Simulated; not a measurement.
**Optical spectrum of SnClF3 (model structure), level by level**

Aim: to see which settings the spectrum of SnClF3 (model structure) depends on, and what each costs. The structure is a model built here, which may or may not match a known phase.

Method: DFT, PBE, plane-wave PAW, default files, scalar-relativistic, independent-particle optical response without local fields.

## Step 1: The structure

The cell holds 5 atoms: 1 Sn, 1 Cl and 3 F. Its edges and angles: a = 4.497 Å, b = 6.360 Å, c = 32.147 Å, α = 90.0°, β = 90.0°, γ = 45.0°. The F of the upper face replaced by Cl in a single layer of SnF4. Vacuum lies along c. The height across the vacuum is the one that the program set for its solve, not the one typed.

## Step 2: Relaxation

The structure was built or cut out here, so it is relaxed before any spectrum is computed.

This step: DFT, PBE, plane-wave PAW, default files, scalar-relativistic, relaxation.

Input file input.yaml:

```yaml
crystal:
  lattice:
    - [4.4969346, 0.0, 0.0]
    - [4.4969346, 4.4969346, 0.0]
    - [0.0, 0.0, 19.75882]
  atoms:
    - { symbol: Sn, position: [0.0, 0.0, 0.5] }
    - { symbol: Cl, position: [0.0, 0.0, 0.60561414] }
    - { symbol: F, position: [0.5, 0.5, 0.5] }
    - { symbol: F, position: [0.5, 0.0, 0.5] }
    - { symbol: F, position: [0.0, 0.0, 0.39438586] }
  periodic: [true, true, false]
kpoints:
  mp_grid: { grid: [8, 8, 1] }
scf:
  occupations: { method: fermi_dirac, width: 0.05 }
hamiltonian:
  xc: pbe
  pseudopotentials: { kind: paw }
output:
  forces: true
  stress: true
relax:
  f_tol: 0.02
  max_steps: 50
  cell: {}
```

Started as:

```console
> dft run input.yaml --threads 4 --pin off --max-ram 8192MiB --backend cpu --events-out ev --progress --plain --runs-dir out
```

Numbers of over 12 decimals in the logs are rounded to 6 here.

What it wrote:

```text
[...]
cell:  # Å, volume = 566.4311 Å³
    - [4.197606, 0, 0.0]
    - [4.197606, 4.197606, 0.0]
    - [0.0, 0.0, 32.147243]
  atoms:
    - { symbol: Sn, position: [-2.739801608231182e-18, 0, 0.305345] }
    - { symbol: Cl, position: [6.633230464079725e-18, 0, 0.377007] }
    - { symbol: F, position: [0.500000, 0.500000, 0.303859] }
    - { symbol: F, position: [0.500000, 0, 0.303859] }
    - { symbol: F, position: [5.713669319030886e-18, 0, 0.246517] }
[key lines of the parts left out:]
SCF converged after 8 iterations
Free energy (F): -9530.546573 eV
Fermi energy:    -7.474265 eV
P = ½ c Tr σ = -0.0196 N/m
```

Elapsed: 32 s, on 4 threads of Intel Xeon Platinum 8488C (Sapphire Rapids), shared host; peak memory 1 GiB.

With the open boundary the program solves in a cell lengthened to 32.1 Å along the normal; volumes below are of that cell.

Relaxation path:

```
step  energy less that of the first step (eV)  largest force component (eV/Å)  volume (Å³)
   1                                   0.0000                          7.9083       650.10
   2                                  -1.1244                          1.0026       605.24
   3                                  -1.2406                          0.3842       575.01
   4                                  -1.2500                          0.1695       567.50
   5                                  -1.2499                          0.0478       568.75
   6                                  -1.2499                          0.0072       569.03
  7*                                  -1.2340                          0.0102       569.03
   8                                  -1.2359                          0.0005       566.43
  9*                                  -1.2348                          0.0008       566.43
```

Relaxation steps marked * repeat the geometry before them on a plane-wave basis chosen anew for their cell, so energy and pressure can jump there.

The run keeps the 8 symmetry operations that it works with, so distortions that break them were not tested.

```
cell as run  before  after  change
      a (Å)   4.497  4.198  -6.7 %
      b (Å)   6.360  5.936  -6.7 %
```

The atoms that moved most (Å, along periodic axes as changes of fractional coordinates times the final cell, across vacuum about the mean position):

```
atom     dx     dy      dz  length
 Cl2  0.000  0.000   0.154   0.154
  F5  0.000  0.000   0.132   0.132
  F4  0.000  0.000  -0.111   0.111
  F3  0.000  0.000  -0.111   0.111
 Sn1  0.000  0.000  -0.063   0.063
```

The relaxed structure:

```xyz
5
Lattice="4.1976 0.0000 0.0000 4.1976 4.1976 0.0000 0.0000 0.0000 32.1472" Properties=species:S:1:pos:R:3
Sn    0.0000    0.0000    9.8160
Cl    0.0000    0.0000   12.1198
F     4.1976    2.0988    9.7682
F     2.0988    0.0000    9.7682
F     0.0000    0.0000    7.9248
```

The relaxation ends with a largest force component of 7.6e-4 eV/Å.

## Step 3: Spectrum

With the density converged, the vertical transitions are summed over the zone.

This step: DFT, PBE, plane-wave PAW, default files, scalar-relativistic, independent-particle optical response without local fields.

Input file input.yaml:

```yaml
crystal:
  lattice:
    - [4.1976061666, 0.0, 0.0]
    - [4.1976061666, 4.1976061666, 0.0]
    - [0.0, 0.0, 32.1472431269]
  atoms:
    - { symbol: Sn, position: [0.0, 0.0, 0.3053448668] }
    - { symbol: Cl, position: [0.0, 0.0, 0.3770074709] }
    - { symbol: F, position: [0.5, 0.5, 0.3038589958] }
    - { symbol: F, position: [0.5, 0.0, 0.3038589958] }
    - { symbol: F, position: [0.0, 0.0, 0.2465171102] }
  periodic: [true, true, false]
kpoints:
  mp_grid: { grid: [9, 9, 1] }
scf:
  occupations: { method: fixed }
hamiltonian:
  xc: pbe
  pseudopotentials: { kind: paw }
output:
  optics:
    e_range: [0, 12]
    de: 0.05
    sigma: 0.1
    nscf_kmesh: { grid: [12, 12, 1] }
    bands: { spectra_wanted_up_to: 12 }
```

What it wrote:

```text
[...]
Crystal: 5 atoms, lattice volume = 566.431 Å³
Basis set: ecut = 420 eV, 10919 PW (Γ)
Bands: 26, of which v1, the nominal top of the filled ones, is band 21 counted from 1 (20 counted from 0)
[...]
k-points: 15 of 81
[...]
SCF 1 converged in 12 iterations: F = -9530.546380 eV  dr2 = 1.18e-12
[...]
SCF converged after 12 iterations
Free energy (F): -9530.546380 eV
[...]
Fermi energy:    -8.946876 eV
[...]
(head of the table of spectra)
# eps_inf(xx yy zz) = 1.268762 1.268762 1.395404
# eps_inf_bands = all
# eps_inf_summed_bands(xx yy zz) = 1.224877 1.224877 1.354024
# eps_inf_completed(xx yy zz) = 1.268762 1.268762 1.395404
# k_sum = mesh_cells
# eps2_relative_error = 0.0011
# eps_inf_relative_error = 0.0067
# f_sum_n_eff(xx yy zz) = 12.437333 12.437333 12.562676 of n_electrons = 42.000000
# f_sum_n_eff_momentum_only(xx yy zz) = 12.937588 12.937588 13.683833
# n_bands = 56
# n_bands_set_by = photon_energy
# valid_up_to_ev = 15.846476
# evaluated_top_ev = 40.850000
# all_electron_strengths = true
# band_completion = completed
# lanczos_steps = 11
# wanted_up_to_ev = 12.000000
# change_inside_cells = 0.0017 (estimated)
```

Elapsed: 46 s, on 4 threads; peak memory 1.7 GiB.

This step gave:

```
static polarisability along x                         : 0.6875 Å
onset (0.5 % absorbance, or the direct gap if higher) : 4.193 eV
strongest absorbance peak                             : 11.69 eV
peak absorbance                                       : 10.39 %
least direct gap on the mesh                          : 2.862 eV
bands summed                                          : 56
spectra valid up to                                   : 15.85 eV
program's estimate of the k-sum error in Im epsilon   : 0.11 %
electrons in the f-sum                                : 12.44
```

The absorbance of the free sheet, E ∥ x or y has structure finer than the step of the table below, so its rows give means over 0.25 eV, whole bins alone (the curve runs from 0 to 12 eV). Peaks (eV: height): 5.950: 2.77, 9.000: 8.99, 9.650: 8.53, 10.600: 6.38, 11.700: 10.4.

Absorbance of the free sheet, E ∥ x or y against photon energy; means over each step:

photon energy (eV), absorbance of the free sheet, E ∥ x or y (%) and a bar:
```
     2.50        0.0 
     2.75        0.0 
     3.00        0.2 #
     3.25        0.2 
     3.50        0.1 
     3.75        0.1 
     4.00        0.3 #
     4.25        0.5 ##
     4.50        0.5 #
     4.75        0.4 #
     5.00        0.4 #
     5.25        0.5 ##
     5.50        1.3 ####
     5.75        2.2 #######
     6.00        2.7 ########
     6.25        1.9 ######
     6.50        1.6 #####
     6.75        1.1 ###
     7.00        0.5 ##
     7.25        0.2 #
     7.50        0.4 #
     7.75        1.0 ###
     8.00        0.9 ###
     8.25        1.3 ####
     8.50        5.9 ##################
     8.75        7.5 #######################
     9.00        8.4 ##########################
     9.25        6.4 ####################
     9.50        6.6 ####################
     9.75        7.2 ######################
    10.00        4.1 #############
    10.25        4.4 #############
    10.50        6.1 ###################
    10.75        6.1 ###################
    11.00        6.2 ###################
    11.25        5.3 ################
    11.50        7.1 ######################
    11.75        9.7 ##############################
```

## Step 4: Coarser mesh, 6×6×1

A change of the response mesh tests the sum over the zone.

input.yaml: that of step 3 with these lines changed.

```diff
@@ -24,3 +24,3 @@
     sigma: 0.1
-    nscf_kmesh: { grid: [12, 12, 1] }
+    nscf_kmesh: { grid: [6, 6, 1] }
     bands: { spectra_wanted_up_to: 12 }
```

What it wrote:

```text
[...]
Crystal: 5 atoms, lattice volume = 566.431 Å³
Basis set: ecut = 420 eV, 10919 PW (Γ)
Bands: 26, of which v1, the nominal top of the filled ones, is band 21 counted from 1 (20 counted from 0)
[...]
k-points: 15 of 81
[...]
SCF 1 converged in 12 iterations: F = -9530.546380 eV  dr2 = 1.18e-12
[...]
SCF converged after 12 iterations
Free energy (F): -9530.546380 eV
[...]
Fermi energy:    -8.946876 eV
[...]
(head of the table of spectra)
# eps_inf(xx yy zz) = 1.268873 1.268873 1.395371
# eps_inf_bands = all
# eps_inf_summed_bands(xx yy zz) = 1.224844 1.224844 1.354021
# eps_inf_completed(xx yy zz) = 1.268873 1.268873 1.395371
# k_sum = mesh_cells
# eps2_relative_error = 0.0023
# eps_inf_relative_error = 0.0096
# f_sum_n_eff(xx yy zz) = 12.442864 12.442864 12.568379 of n_electrons = 42.000000
# f_sum_n_eff_momentum_only(xx yy zz) = 12.940079 12.940079 13.689315
# n_bands = 56
# n_bands_set_by = photon_energy
# valid_up_to_ev = 15.846476
# evaluated_top_ev = 40.900000
# all_electron_strengths = true
# band_completion = completed
# lanczos_steps = 12
# wanted_up_to_ev = 12.000000
# change_inside_cells = 0.0036 (estimated)
```

Run time: 22 s. Hardware: 4 threads; peak memory 1.5 GiB; 84 s of CPU time.

This step gave:

| Quantity | Value |
| --- | --- |
| static polarisability along x | 0.6878 Å |
| onset (0.5 % absorbance, or the direct gap if higher) | 4.194 eV |
| program's estimate of the k-sum error in Im epsilon | 0.23 % |

The absorbance of the free sheet has structure finer than the step of the table below, so its rows give means over 0.25 eV, whole bins alone (the curve runs from 0 to 12 eV). Peaks (eV: height): base run 5.950: 2.77, 9.000: 8.99, 9.650: 8.53, 10.600: 6.38, 11.700: 10.4; coarser mesh, 6×6×1 5.950: 2.76, 9.000: 8.98, 9.650: 8.52, 10.600: 6.38, 11.700: 10.4.

The runs together. Absorbance of the free sheet against photon energy; means over each step:

```
photon energy (eV)  base run (%)  coarser mesh, 6×6×1 (%)
              2.50        1.9e-5                   1.9e-5
              2.75        0.0349                   0.0348
              3.00         0.186                    0.185
              3.25         0.158                    0.158
              3.50         0.123                    0.123
              3.75         0.110                    0.110
              4.00         0.329                    0.329
              4.25         0.512                    0.512
              4.50         0.482                    0.481
              4.75         0.422                    0.422
              5.00         0.416                    0.416
              5.25         0.495                    0.495
              5.50          1.35                     1.35
              5.75          2.24                     2.24
              6.00          2.65                     2.65
              6.25          1.94                     1.94
              6.50          1.55                     1.55
              6.75          1.10                     1.10
              7.00         0.504                    0.504
              7.25         0.233                    0.233
              7.50         0.392                    0.392
              7.75          1.02                     1.02
              8.00         0.882                    0.882
              8.25          1.28                     1.28
              8.50          5.94                     5.94
              8.75          7.48                     7.48
              9.00          8.44                     8.43
              9.25          6.43                     6.43
              9.50          6.60                     6.60
              9.75          7.21                     7.21
             10.00          4.14                     4.14
             10.25          4.37                     4.37
             10.50          6.07                     6.07
             10.75          6.05                     6.05
             11.00          6.16                     6.16
             11.25          5.28                     5.29
             11.50          7.08                     7.08
             11.75          9.74                     9.74
```

The static polarisability stays at 0.688 Å, the least direct gap stays at 2.86 eV and the onset stays at 4.19 eV, in 48 % of the base run's time.

## Step 5: Functional r2SCAN

r2SCAN is a meta-GGA; through the kinetic-energy density it tends to open gaps somewhat over a GGA.

This step: DFT, r2SCAN, plane-wave PAW, default files, scalar-relativistic, independent-particle optical response without local fields.

input.yaml: that of step 4 with these lines changed.

```diff
@@ -17,3 +17,3 @@
 hamiltonian:
-  xc: pbe
+  xc: r2scan
   pseudopotentials: { kind: paw }
@@ -24,3 +24,3 @@
     sigma: 0.1
-    nscf_kmesh: { grid: [6, 6, 1] }
+    nscf_kmesh: { grid: [12, 12, 1] }
     bands: { spectra_wanted_up_to: 12 }
```

What it wrote:

```text
[...]
Crystal: 5 atoms, lattice volume = 566.431 Å³
Basis set: ecut = 500 eV, 14421 PW (Γ), exchange–correlation on 128×180×960 points (64 copies of the dense FFT grid, shifted against one another)
Bands: 26, of which v1, the nominal top of the filled ones, is band 21 counted from 1 (20 counted from 0)
[...]
k-points: 15 of 81
[...]
SCF 1 converged in 12 iterations: F = -9553.844941 eV  dr2 = 1.71e-13
[...]
SCF converged after 12 iterations
[...]
Free energy (F): -9553.844941 eV
[...]
Fermi energy:    -9.350375 eV
[...]
(head of the table of spectra)
# eps_inf(xx yy zz) = 1.235519 1.235519 1.341624
# eps_inf_bands = all
# eps_inf_summed_bands(xx yy zz) = 1.189984 1.189984 1.299402
# eps_inf_completed(xx yy zz) = 1.235519 1.235519 1.341624
# k_sum = mesh_cells
# eps2_relative_error = 0.0015
# eps_inf_relative_error = 0.0075
# f_sum_n_eff(xx yy zz) = 12.249567 12.249567 12.477196 of n_electrons = 42.000000
# f_sum_n_eff_momentum_only(xx yy zz) = 11.627875 11.627875 12.415937
# n_bands = 53
# n_bands_set_by = photon_energy
# valid_up_to_ev = 15.951548
# evaluated_top_ev = 42.600000
# all_electron_strengths = true
# band_completion = completed
# lanczos_steps = 11
# wanted_up_to_ev = 12.000000
# change_inside_cells = 0.0015 (estimated)
```

It took 99 s on 4 threads; peak memory 2.9 GiB.

This step gave:

| Item | Value |
| --- | --- |
| static polarisability along x | 0.6025 Å |
| onset (0.5 % absorbance, or the direct gap if higher) | 5.997 eV |
| strongest absorbance peak | 9.747 eV |
| peak absorbance | 9.896 % |
| least direct gap on the mesh | 3.416 eV |
| bands summed | 53 |
| spectra valid up to | 15.95 eV |
| program's estimate of the k-sum error in Im epsilon | 0.15 % |
| electrons in the f-sum | 12.25 |

The absorbance of the free sheet has structure finer than the step of the table below, so its rows give means over 0.25 eV, whole bins alone (the curve runs from 0 to 12 eV). Peaks (eV: height): base run 5.950: 2.77, 9.000: 8.99, 9.650: 8.53, 10.600: 6.38, 11.700: 10.4; functional r2SCAN 6.650: 3.21, 9.750: 9.89, 10.400: 8.58, 11.650: 5.97.

The runs together. The absorbance of the free sheet by photon energy; means over each step:

```
photon energy (eV)  base run (%)  functional r2SCAN (%)
              2.50        1.9e-5                      0
              2.75        0.0349                      0
              3.00         0.186                      0
              3.25         0.158                 0.0116
              3.50         0.123                  0.144
              3.75         0.110                  0.150
              4.00         0.329                  0.119
              4.25         0.512                 0.0996
              4.50         0.482                  0.111
              4.75         0.422                  0.378
              5.00         0.416                  0.483
              5.25         0.495                  0.424
              5.50          1.35                  0.409
              5.75          2.24                  0.422
              6.00          2.65                  0.514
              6.25          1.94                   1.14
              6.50          1.55                   2.69
              6.75          1.10                   2.77
              7.00         0.504                   1.70
              7.25         0.233                   1.22
              7.50         0.392                  0.710
              7.75          1.02                  0.436
              8.00         0.882                  0.244
              8.25          1.28                  0.228
              8.50          5.94                  0.948
              8.75          7.48                   1.06
              9.00          8.44                   1.64
              9.25          6.43                   5.21
              9.50          6.60                   6.78
              9.75          7.21                   8.99
             10.00          4.14                   6.35
             10.25          4.37                   7.21
             10.50          6.07                   6.97
             10.75          6.05                   4.15
             11.00          6.16                   3.81
             11.25          5.28                   4.92
             11.50          7.08                   5.79
             11.75          9.74                   5.85
```

The static polarisability goes from 0.688 to 0.603 Å, the least direct gap goes from 2.86 to 3.42 eV and the onset goes from 4.19 to 6.00 eV, at 2.1 times the base run's time.

## Step 6: Cost and result

Times are for 4 threads of Intel Xeon Platinum 8488C (Sapphire Rapids), shared host. The series side by side:

```
no.                  run  onset (0.5 % absorbance, or the direct gap if higher) (eV)  static polarisability along x (Å)  least direct gap on the mesh (eV)  time  memory (GiB)
  1             spectrum                                                       4.193                             0.6875                              2.862  46 s           1.7
  2  coarser mesh, 6×6×1                                                       4.194                             0.6878                              2.862  22 s           1.5
  3    functional r2SCAN                                                       5.997                             0.6025                              3.416  99 s           2.9
```

## Step 7: Summary of results

* static polarisability along x: 0.688 Å
* onset (0.5 % absorbance, or the direct gap if higher): 4.19 eV
* strongest absorbance peak: 11.7 eV
* peak absorbance: 10.4 %

**Reading.** The static polarisability moves most in “functional r2SCAN” (-12 %). It changes by under 1 % in “coarser mesh, 6×6×1”. The absorbance passes 0.5 % only at 4.19 eV, 1.33 eV above the least direct gap: the lowest transitions are weak or forbidden for this polarisation, or few states take part. Across the runs of step 6 the onset (0.5 % absorbance, or the direct gap if higher) runs from 4.19 eV (spectrum) to 6.00 eV (functional r2SCAN), while the wall time spans a factor of 4.5. Excitons and phonon-assisted transitions are missing, and so are local fields; PBE gaps are as a rule too small, which pulls the onset down and the polarisability up. In the base run ε includes the program's bounded estimate of what the bands above those summed add. Spin-orbit coupling is left out although heavy atoms are present. In the base run the cell is 32.1 Å high, and the in-plane polarisability is (ε − 1) times that height over 4π; a run in another cell uses its own height.

[Logs are printed without paths, hosts, clocks, repeated set-up lines and the standing remarks that a program may print on its own settings, such as how far it seeks lower states.]

[Hosts, paths, dates, database ids (printed as entryN), source tags and the programs' standing remarks are cut or masked in the printed files.]
